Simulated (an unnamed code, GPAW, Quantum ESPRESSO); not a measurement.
# Bands by layer and vacuum level of the (010) face of P (16-atom slab), part 6 of 9

Aim: the bands that angle-resolved photoemission would see on the (010) face of P (16-atom slab), and the vacuum level.

What experiments report for this system:
- Relaxation, buckling: height difference between P1 and P2 top surface atoms: 0.05 Å (photoelectron diffraction; cleaved commercial single crystal in vacuum; uncertainty equals the value, consistent with zero; only subtle R-factor improvement, several local minima). “Surface Structure Determination of Black Phosphorus Using Photoelectron Diffraction”, 2015, arxiv:1511.02668.

unnamed code, Quantum ESPRESSO 7.5 and GPAW 26.7.0; DFT, PBEsol, plane-wave PAW, default files, scalar-relativistic (the session's first sound run).

So far, work function, upper face (eV): step 3 (relaxing the atoms, PBEsol) 4.46; step 4 (bands by layer, PBEsol) 4.42; step 6 (Quantum ESPRESSO: planar potential) 4.42.

## (8) Quantum ESPRESSO: bands

Level of this step: DFT, PBEsol, plane waves, ultrasoft GBRV pseudopotentials, scalar-relativistic (Quantum ESPRESSO).

The bands are solved at chosen points on the fixed potential, and their plane-wave coefficients give each state's share by layer.

The input, bands.in:

```
&control
  calculation = 'bands'
  prefix = 'pes'
  outdir = './tmp'
  pseudo_dir = './pp'
  verbosity = 'high'
/
&system
  ibrav = 0
  nat = 16
  ntyp = 1
  ecutwfc = 40.0
  ecutrho = 200.0
  occupations = 'smearing'
  nbnd = 57
  smearing = 'fd'
  degauss = 0.00147
/
&electrons
  conv_thr = 9.6e-08
  mixing_beta = 0.3
  electron_maxstep = 120
  mixing_mode = 'local-TF'
  diago_full_acc = .true.
/
ATOMIC_SPECIES
P 30.9738 p_pbesol_v1.5.uspp.F.UPF
CELL_PARAMETERS angstrom
 3.316400000 0.000000000 0.000000000
 0.000000000 4.379300000 0.000000000
 0.000000000 0.000000000 30.856768160
ATOMIC_POSITIONS crystal
P 1.000000000 0.919073801 0.786055022
P 0.500000000 0.580926199 0.786055022
P 0.500000000 0.419890500 0.716996113
P 1.000000000 0.080109500 0.716996113
P 0.500000000 0.919863861 0.619653170
P 1.000000000 0.580136139 0.619653170
P 1.000000000 0.419320000 0.550414091
P 0.500000000 0.080680000 0.550414091
P 1.000000000 0.919320000 0.449585909
P 0.500000000 0.580680000 0.449585909
P 0.500000000 0.419863861 0.380346830
P 1.000000000 0.080136139 0.380346830
P 0.500000000 0.919890500 0.283003887
P 1.000000000 0.580109500 0.283003887
P 1.000000000 0.419073802 0.213944978
P 0.500000000 0.080926199 0.213944978
K_POINTS crystal
36
 0.50000000 0.00000000 0.00000000 1
 0.45000000 0.00000000 0.00000000 1
 0.40000000 0.00000000 0.00000000 1
 0.35000000 0.00000000 0.00000000 1
 0.30000000 0.00000000 0.00000000 1
 0.25000000 0.00000000 0.00000000 1
 ! [... 28 more points ...]
 0.50000000 0.12500000 0.00000000 1
 0.50000000 0.06250000 0.00000000 1
```

Launch:

```sh
OMP_NUM_THREADS=1 mpirun -n 8 pw.x -nk 8 -in bands.in > bands.out
```

Log:

```text
[banner, memory and clock lines left out]
Program PWSCF v.7.5 starts

          URL

     Atomic positions and unit cell read from directory:
     ./tmp/pes.save/

     Message from routine setup:
     using ibrav=0 with symmetry is DISCOURAGED, use correct ibrav instead

     G-vector sticks info

     bravais-lattice index     =            0
     lattice parameter (alat)  =       6.2671  a.u.
     unit-cell volume          =    3024.2566 (a.u.)^3
     number of atoms/cell      =           16
     number of atomic types    =            1
     number of electrons       =        80.00
     number of Kohn-Sham states=           57
     kinetic-energy cutoff     =      40.0000  Ry
     charge density cutoff     =     200.0000  Ry
     Exchange-correlation= SLA  PW   PSX  PSC
                           (   1   4  10   8   0   0   0)

     celldm(1)=   6.267088  celldm(2)=   0.000000  celldm(3)=   0.000000
     celldm(4)=   0.000000  celldm(5)=   0.000000  celldm(6)=   0.000000

     crystal axes: (cart. coord. in units of alat)
               a(1) = (   1.000000   0.000000   0.000000 )
               a(2) = (   0.000000   1.320498   0.000000 )
               a(3) = (   0.000000   0.000000   9.304296 )

     reciprocal axes: (cart. coord. in units 2 pi/alat)
               b(1) = (  1.000000  0.000000  0.000000 )
               b(2) = (  0.000000  0.757290  0.000000 )
               b(3) = (  0.000000  0.000000  0.107477 )

     PseudoPot. # 1 for P  read from file:
     ./pp/p_pbesol_v1.5.uspp.F.UPF
     Pseudo is Ultrasoft + core correction, Zval =  5.0
     Generated by new atomic code, or converted to UPF format
     Using radial grid of  903 points,  6 beta functions with:
                l(1) =   0
                l(2) =   0
                l(3) =   1
                l(4) =   1
                l(5) =   2
                l(6) =   2
     Q(r) pseudized with  8 coefficients,  rinner =    1.300   1.300   1.300
                                                       1.300   1.300

     atomic species   valence    mass     pseudopotential
     P                 5.00    30.97380     P ( 1.00)

      8 Sym. Ops., with inversion, found ( 6 have fractional translation)

                                    s                        frac. trans.

      isym =  1     identity

 cryst.   s( 1) = (     1          0          0      )
                  (     0          1          0      )
                  (     0          0          1      )

 cart.    s( 1) = (  1.0000000  0.0000000  0.0000000 )
                  (  0.0000000  1.0000000  0.0000000 )
                  (  0.0000000  0.0000000  1.0000000 )

      isym =  2     180 deg rotation - cart. axis [0,0,1]

 cryst.   s( 2) = (    -1          0          0      )    f =(  0.5000000 )
                  (     0         -1          0      )       (  0.5000000 )
                  (     0          0          1      )       (  0.0000000 )

 cart.    s( 2) = ( -1.0000000  0.0000000  0.0000000 )    f =(  0.5000000 )
                  (  0.0000000 -1.0000000  0.0000000 )       (  0.6602491 )
                  (  0.0000000  0.0000000  1.0000000 )       (  0.0000000 )

      isym =  3     180 deg rotation - cart. axis [0,1,0]

 cryst.   s( 3) = (    -1          0          0      )    f =(  0.0000000 )
                  (     0          1          0      )       ( -0.5000000 )
                  (     0          0         -1      )       ( -0.0000000 )

 cart.    s( 3) = ( -1.0000000  0.0000000  0.0000000 )    f =(  0.0000000 )
                  (  0.0000000  1.0000000  0.0000000 )       ( -0.6602491 )
                  (  0.0000000  0.0000000 -1.0000000 )       ( -0.0000000 )

      isym =  4     180 deg rotation - cart. axis [1,0,0]

 cryst.   s( 4) = (     1          0          0      )    f =(  0.5000000 )
                  (     0         -1          0      )       (  0.0000000 )
                  (     0          0         -1      )       ( -0.0000000 )

 cart.    s( 4) = (  1.0000000  0.0000000  0.0000000 )    f =(  0.5000000 )
                  (  0.0000000 -1.0000000  0.0000000 )       (  0.0000000 )
                  (  0.0000000  0.0000000 -1.0000000 )       ( -0.0000000 )

      isym =  5     inversion

 cryst.   s( 5) = (    -1          0          0      )    f =(  0.5000000 )
                  (     0         -1          0      )       (  0.0000000 )
                  (     0          0         -1      )       ( -0.0000000 )

 cart.    s( 5) = ( -1.0000000  0.0000000  0.0000000 )    f =(  0.5000000 )
                  (  0.0000000 -1.0000000  0.0000000 )       (  0.0000000 )
                  (  0.0000000  0.0000000 -1.0000000 )       ( -0.0000000 )

      isym =  6     inv. 180 deg rotation - cart. axis [0,0,1]

 cryst.   s( 6) = (     1          0          0      )    f =(  0.0000000 )
                  (     0          1          0      )       ( -0.5000000 )
                  (     0          0         -1      )       ( -0.0000000 )

 cart.    s( 6) = (  1.0000000  0.0000000  0.0000000 )    f =(  0.0000000 )
                  (  0.0000000  1.0000000  0.0000000 )       ( -0.6602491 )
                  (  0.0000000  0.0000000 -1.0000000 )       ( -0.0000000 )

      isym =  7     inv. 180 deg rotation - cart. axis [0,1,0]

 cryst.   s( 7) = (     1          0          0      )    f =(  0.5000000 )
                  (     0         -1          0      )       (  0.5000000 )
                  (     0          0          1      )       (  0.0000000 )

 cart.    s( 7) = (  1.0000000  0.0000000  0.0000000 )    f =(  0.5000000 )
                  (  0.0000000 -1.0000000  0.0000000 )       (  0.6602491 )
                  (  0.0000000  0.0000000  1.0000000 )       (  0.0000000 )

      isym =  8     inv. 180 deg rotation - cart. axis [1,0,0]

 cryst.   s( 8) = (    -1          0          0      )
                  (     0          1          0      )
                  (     0          0          1      )

 cart.    s( 8) = ( -1.0000000  0.0000000  0.0000000 )
                  (  0.0000000  1.0000000  0.0000000 )
                  (  0.0000000  0.0000000  1.0000000 )

   Cartesian axes

     site n.     atom                  positions (alat units)
         1        P      tau(   1) = (   1.0000000   1.2136352   7.3136888  )
         2        P      tau(   2) = (   0.5000000   0.7671120   7.3136888  )
         3        P      tau(   3) = (   0.5000000   0.5544646   6.6711443  )
         4        P      tau(   4) = (   1.0000000   0.1057844   6.6711443  )
         5        P      tau(   5) = (   0.5000000   1.2146785   5.7654367  )
         6        P      tau(   6) = (   1.0000000   0.7660687   5.7654367  )
         7        P      tau(   7) = (   1.0000000   0.5537113   5.1212158  )
[...]
number of k points=    36  Fermi-Dirac smearing, width (Ry)=  0.0015
                       cart. coord. in units 2pi/alat
        k(    1) = (   0.5000000   0.0000000   0.0000000), wk =   0.0555556
        k(    2) = (   0.4500000   0.0000000   0.0000000), wk =   0.0555556
        k(    3) = (   0.4000000   0.0000000   0.0000000), wk =   0.0555556
        k(    4) = (   0.3500000   0.0000000   0.0000000), wk =   0.0555556
        k(    5) = (   0.3000000   0.0000000   0.0000000), wk =   0.0555556
        k(    6) = (   0.2500000   0.0000000   0.0000000), wk =   0.0555556
        k(    7) = (   0.2000000   0.0000000   0.0000000), wk =   0.0555556
        k(    8) = (   0.1500000   0.0000000   0.0000000), wk =   0.0555556
        k(    9) = (   0.1000000   0.0000000   0.0000000), wk =   0.0555556
        k(   10) = (   0.0500000   0.0000000   0.0000000), wk =   0.0555556
        k(   11) = (   0.0000000   0.0000000   0.0000000), wk =   0.0555556
        k(   12) = (   0.0000000   0.0473306   0.0000000), wk =   0.0555556
        k(   13) = (   0.0000000   0.0946612   0.0000000), wk =   0.0555556
        k(   14) = (   0.0000000   0.1419919   0.0000000), wk =   0.0555556
        k(   15) = (   0.0000000   0.1893225   0.0000000), wk =   0.0555556
        k(   16) = (   0.0000000   0.2366531   0.0000000), wk =   0.0555556
[...]
cryst. coord.
[...]
k(   29) = (   0.5000000   0.5000000   0.0000000), wk =   0.0555556
        k(   30) = (   0.5000000   0.4375000   0.0000000), wk =   0.0555556
        k(   31) = (   0.5000000   0.3750000   0.0000000), wk =   0.0555556
        k(   32) = (   0.5000000   0.3125000   0.0000000), wk =   0.0555556
        k(   33) = (   0.5000000   0.2500000   0.0000000), wk =   0.0555556
        k(   34) = (   0.5000000   0.1875000   0.0000000), wk =   0.0555556
        k(   35) = (   0.5000000   0.1250000   0.0000000), wk =   0.0555556
        k(   36) = (   0.5000000   0.0625000   0.0000000), wk =   0.0555556

     Dense  grid:   144551 G-vectors     FFT dimensions: (  30,  40, 270)

     Smooth grid:   103479 G-vectors     FFT dimensions: (  30,  36, 240)

     The potential is recalculated from file :
     ./tmp/pes.save/charge-density

     negative rho (up, down):  2.453E-04 0.000E+00
     Starting wfcs are   64 randomized atomic wfcs

     Band Structure Calculation
     Davidson diagonalization with overlap

     Computing kpt #:     1  of     5 on this pool

     Computing kpt #:     2  of     5 on this pool
     c_bands:  1 eigenvalues not converged

     Computing kpt #:     3  of     5 on this pool

     Computing kpt #:     4  of     5 on this pool
     c_bands:  1 eigenvalues not converged

     Computing kpt #:     5  of     5 on this pool
     c_bands:  1 eigenvalues not converged

     ethr =  1.20E-10,  avg # of iterations =107.9

     End of band structure calculation

          k = 0.5000 0.0000 0.0000 ( 12880 PWs)   bands (ev):

    -9.3150  -9.3150  -9.2537  -9.2537  -9.1644  -9.1644  -9.1292  -9.1292
    -6.6347  -6.6347  -6.4745  -6.4745  -6.2516  -6.2516  -6.1451  -6.1451
    -1.7555  -1.7555  -1.6650  -1.6650  -1.5719  -1.5719  -1.5474  -1.5474
     0.3174   0.3174   0.3341   0.3341   0.4005   0.4005   0.4040   0.4040
     0.7224   0.7224   0.9288   0.9288   1.1726   1.1726   1.3572   1.3572
     4.2651   4.2651   4.3143   4.3143   4.3827   4.3827   4.4309   4.4309
     4.7876   4.7876   4.9134   4.9134   4.9441   4.9441   5.0240   5.0240
     6.6167

          k = 0.4500 0.0000 0.0000 ( 12894 PWs)   bands (ev):

    -9.8298  -9.7657  -9.6718  -9.6337  -8.7674  -8.7097  -8.6266  -8.5954
    -7.2003  -7.0368  -6.8097  -6.7011  -6.0173  -5.8617  -5.6444  -5.5409
    -1.8561  -1.8065  -1.7806  -1.7526  -1.7512  -1.6420  -1.4782  -1.4061
     0.0089   0.1069   0.2185   0.2563   0.3586   0.4689   0.5815   0.5994
     0.6723   0.8756   0.9303   1.1117   1.1198   1.2968   1.3583   1.5405
     4.2123   4.2446   4.2792   4.3755   4.3778   4.4353   4.4835   4.5010
     4.5273   4.6114   4.7720   4.8647   5.2613   5.3105   5.4116   5.5144
     6.2042

          k = 0.4000 0.0000 0.0000 ( 12900 PWs)   bands (ev):

   -10.3030 -10.2369 -10.1396 -10.0992  -8.1997  -8.1472  -8.0725  -8.0467
    -7.7112  -7.5452  -7.3150  -7.2047  -5.3525  -5.2033  -4.9943  -4.8949
[...]
5.9967

          k = 0.3500 0.0000 0.0000 ( 12922 PWs)   bands (ev):

[...]
6.2165

          k = 0.3000 0.0000 0.0000 ( 12941 PWs)   bands (ev):

[...]
6.7306

          k = 0.2500 0.0000 0.0000 ( 12937 PWs)   bands (ev):

[...]
7.2932

          k = 0.2000 0.0000 0.0000 ( 12973 PWs)   bands (ev):

[...]
7.4857

          k = 0.1500 0.0000 0.0000 ( 12927 PWs)   bands (ev):

[...]
7.6684

          k = 0.1000 0.0000 0.0000 ( 12959 PWs)   bands (ev):

[...]
7.6440

          k = 0.0500 0.0000 0.0000 ( 12977 PWs)   bands (ev):

[...]
7.5458

          k = 0.0000 0.0000 0.0000 ( 12993 PWs)   bands (ev):

[...]
7.5100

          k = 0.0000 0.0473 0.0000 ( 12971 PWs)   bands (ev):

[...]
7.5501

          k = 0.0000 0.0947 0.0000 ( 12981 PWs)   bands (ev):

[...]
7.6653

          k = 0.0000 0.1420 0.0000 ( 12983 PWs)   bands (ev):

[...]
7.7337

          k = 0.0000 0.1893 0.0000 ( 12963 PWs)   bands (ev):

[...]
7.3687

          k = 0.0000 0.2367 0.0000 ( 12923 PWs)   bands (ev):

[...]
7.0110

[...]
k = 0.5000 0.3786 0.0000 ( 12932 PWs)   bands (ev):

[...]
8.4005

          k = 0.5000 0.3313 0.0000 ( 12940 PWs)   bands (ev):

[...]
8.3813

          k = 0.5000 0.2840 0.0000 ( 12932 PWs)   bands (ev):

[...]
8.2190

          k = 0.5000 0.2367 0.0000 ( 12914 PWs)   bands (ev):

[...]
7.7465

          k = 0.5000 0.1893 0.0000 ( 12940 PWs)   bands (ev):

[...]
7.1642

          k = 0.5000 0.1420 0.0000 ( 12900 PWs)   bands (ev):

[...]
6.7474

          k = 0.5000 0.0947 0.0000 ( 12894 PWs)   bands (ev):

[...]
5.5784   5.5784   5.6278   5.6278   5.8117   5.8117   5.8871   5.8871
     6.6575

          k = 0.5000 0.0473 0.0000 ( 12876 PWs)   bands (ev):

    -9.2998  -9.2998  -9.2389  -9.2389  -9.1505  -9.1505  -9.1159  -9.1159
    -6.6346  -6.6346  -6.4778  -6.4778  -6.2605  -6.2605  -6.1579  -6.1579
    -1.8107  -1.8107  -1.7218  -1.7218  -1.6224  -1.6224  -1.5897  -1.5897
     0.1530   0.1530   0.1862   0.1862   0.2522   0.2522   0.2646   0.2646
     0.8867   0.8867   1.0561   1.0561   1.2995   1.2995   1.4966   1.4966
     4.1457   4.1457   4.1660   4.1660   4.3189   4.3189   4.3283   4.3283
     5.0838   5.0838   5.0944   5.0944   5.2849   5.2849   5.3461   5.3461
     6.6374

     XML data file, pseudopotentials, collected wavefunctions

```

Hardware: 8 MPI ranks of Arm Neoverse V2, shared host.

A(k,E), total over k along the path and E. Zero: top of the filled bands on the mesh.

Ten even steps from '0' (0.0 eV⁻¹) to '9' (17.2 eV⁻¹), each cell a mean:
```
1000231233444101355552448520006431111
0034220134100365643433562122000447200
0223610341244512000196322335778500510
6336223111002375688800000000000360066
7761112225565423300000000000000035117
5442232111331000000000000000000002785
0002200122210000000000000000000000000
0000001100012003400000000000000000000
0000041111110250041462000000000000000
0002411000012411007527522220000221000
0133211111224101140000442236766433420
5542222226454454311122133232011224545
5543211141100003568112332200000000025
6642222200000035653910014000000000486
0023210001443762212272233400000037400
0001222033113201022253201440001451000
1211012665452101110008000034144400011
6652225533333210100000700006875224886
0015666211100000000000141134755653000
0000032121120000000000035542000000000
0000020111224200000000001200000000000
0000300000000220000000000000000000000
```
Columns: k along the path (Å⁻¹) from 0 to 3.33; rows upwards: E (eV) from -7.67 to 3.02.

Peaks of A(k,E) at the labelled points: for each region the eleven nearest the zero at most, each over 6 % of that point's highest, and the highest may be left out; weight and spread sum the levels within three half widths or 0.3 eV, so near peaks share levels. Peaks of the spectral function, the first 40 of 122 rows:

```
point  weight on  E (eV)  A (1/eV)  weight near the peak  rms spread of levels (eV)
    X      total   -3.39     33.41                     8                      0.039
    X      total   -3.35     33.96                     8                      0.039
    X      total   -3.01      14.7                     4                      0.103
    X      total   -2.81     14.48                     6                      0.184
    X      total   -2.57     14.14                     6                      0.175
    X      total   -2.37      13.7                     4                      0.092
    X      total    0.57     25.91                     8                      0.063
    X      total    0.65     26.25                     8                      0.063
    X      total    1.05     16.73                     8                      0.085
    X      total    1.19     27.64                     8                      0.085
    X      total    2.89     6.301                     1                          0
    X        top   -5.29     8.637                 1.994                      0.065
    X        top   -3.33     11.71                 1.914                      0.019
    X        top   -3.01     2.492                 0.928                      0.096
    X        top   -2.81      4.42                 1.685                       0.17
    X        top   -2.57     5.104                 1.772                      0.162
    X        top   -2.37     2.825                 1.144                      0.087
    X        top    0.69     7.936                 1.883                       0.06
    X        top    1.19     8.133                 2.119                      0.066
    X        top    1.27     6.733                 2.119                      0.066
    X        top    2.89     1.296                 0.205                          0
    X     middle   -5.41     8.646                 3.165                      0.085
    X     middle   -5.29     7.494                 3.165                      0.085
    X     middle   -3.41     17.74                  3.09                      0.026
    X     middle   -3.01     6.337                 1.514                      0.101
    X     middle   -2.81      4.48                  1.74                      0.155
    X     middle   -2.55     2.062                 1.665                      0.197
    X     middle   -2.37     5.392                 1.052                      0.076
    X     middle    0.57     13.09                 3.115                      0.052
    X     middle    1.05     7.251                 2.593                      0.086
    X     middle    1.19      8.56                 2.593                      0.086
    X     middle    2.89     2.684                 0.427                          0
    Γ      total   -1.31     6.475                     1                          0
    Γ      total   -0.89      6.46                     1                          0
    Γ      total   -0.27     6.738                     2                      0.132
    Γ      total    0.01     7.596                     3                      0.167
    Γ      total    0.13     7.482                     2                      0.069
    Γ      total    0.47     9.156                     4                      0.099
    Γ      total    0.55     10.12                     5                       0.12
    Γ      total    0.71     13.15                     7                       0.16
```

Levels are drawn here with a half width of 0.05 eV, so heights of A(k,E) don't compare between steps with other widths.

(Part 6 of 9 ends here.)

[Logs are printed without paths, hosts, clocks, repeated set-up lines and the standing remarks that a program may print on its own settings, such as how far it seeks lower states.]

[Hosts, paths, dates, database ids (printed as entryN), source tags and the programs' standing remarks are cut or masked in the printed files.]

[Maps of the electrostatic potential energy from the unnamed code leave out the sawtooth potential of an applied field or a dipole correction, so their vacuum need not be flat; work functions include it.]
